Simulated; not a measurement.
# HfC (Fm-3m): free strain along [001] against strain, fitted and tested on a withheld row

The database entry behind the starting cell differs from later determinations by our own check (about 0.2 % long), so it need not match the best structure at ambient conditions.

System: HfC (Fm-3m), 1 C and 1 Hf in the cell. From the study “HfC (Fm-3m): modes against uniaxial strain along [110]”.

Method: DFT LDA, scalar-relativistic, plane waves, PAW; PAW set soft_1. Settings shared by all rows: cutoff 420 eV. Spin-orbit coupling is left out, which can matter for the heavy elements here. The PAW files were made for PBE; the program adapts parts of them to the functional of the run, but their partial waves stay those of PBE, an approximation that was not tested in this session. Only the zone centre was solved, so an instability at another wavevector cannot show here.

Stress is positive in compression; energies are extrapolated to zero smearing, and E0 is that at rest; the edges not held and the atoms are relaxed in each cell; all runs use 16×16×16 k points and Methfessel-Paxton smearing of 0.2 eV.

Results; the value marked ? is withheld:

| strain (%) | free strain along [001] (%) |
| --- | --- |
| -4 | 0.516 |
| -3 | 0.394 |
| -2 | 0.269 |
| -1 | 0.139 |
| 0 | 0.000 |
| 1 | ? |
| 2 | -0.273 |
| 3 | -0.406 |
| 4 | -0.543 |

**Question.** Fit the rows given and predict the free strain along [001] at strain = 1 %.

**Law.** A free edge answers a strain in proportion at first, so a cubic holds the ratio and its change. In symbols, y = c0 + c1 x + c2 x² + c3 x³, both in %, with free strain along [001] in %.

**Fit.** Least squares on 8 rows gives c0 = 0.0020571, c1 = -0.13604, c2 = -9.5357e-4 and c3 = 2.3847e-4.

| strain (%) | computed | fit | computed − fit |
| --- | --- | --- | --- |
| -4 | 0.516 | 0.5157 | 0.0003 |
| -3 | 0.394 | 0.3952 | -0.0012 |
| -2 | 0.269 | 0.2684 | 0.0006 |
| -1 | 0.139 | 0.1369 | 0.0021 |
| 0 | 0.000 | 0.0021 | -0.0021 |
| 2 | -0.273 | -0.2719 | -0.0011 |
| 3 | -0.406 | -0.4082 | 0.0022 |
| 4 | -0.543 | -0.5421 | -0.0009 |

At zero strain the ratio is −c1 = 0.136, the Poisson ratio for this pair of directions.

**Prediction.** At strain = 1 % the law predicts -0.1347 %. The computed value is -0.138 %, 0.0033 below the prediction (2.5 % of it). The row lies between fitted rows, so this is an interpolation. The miss is 2.3 times the rms residual of the fit, 0.0015.

Measured cost of this study's runs, whether or not they are used above (LDA, HfC, 2 atoms, cutoff 420 eV), all on 4 threads of Arm Neoverse V1, shared host:

| run | k-mesh | runs | wall time |
| --- | --- | --- | --- |
| cell relaxation | 8×8×8 | 1 | 2 s |
| cell relaxation | 16×16×16 | 10 | 2.9 to 36 s each |
| DFPT phonons | 16×16×16 | 9 | 15 to 63 s each |

[Hosts, paths, dates, database ids (printed as entryN), source tags and the programs' standing remarks are cut or masked in the printed files.]
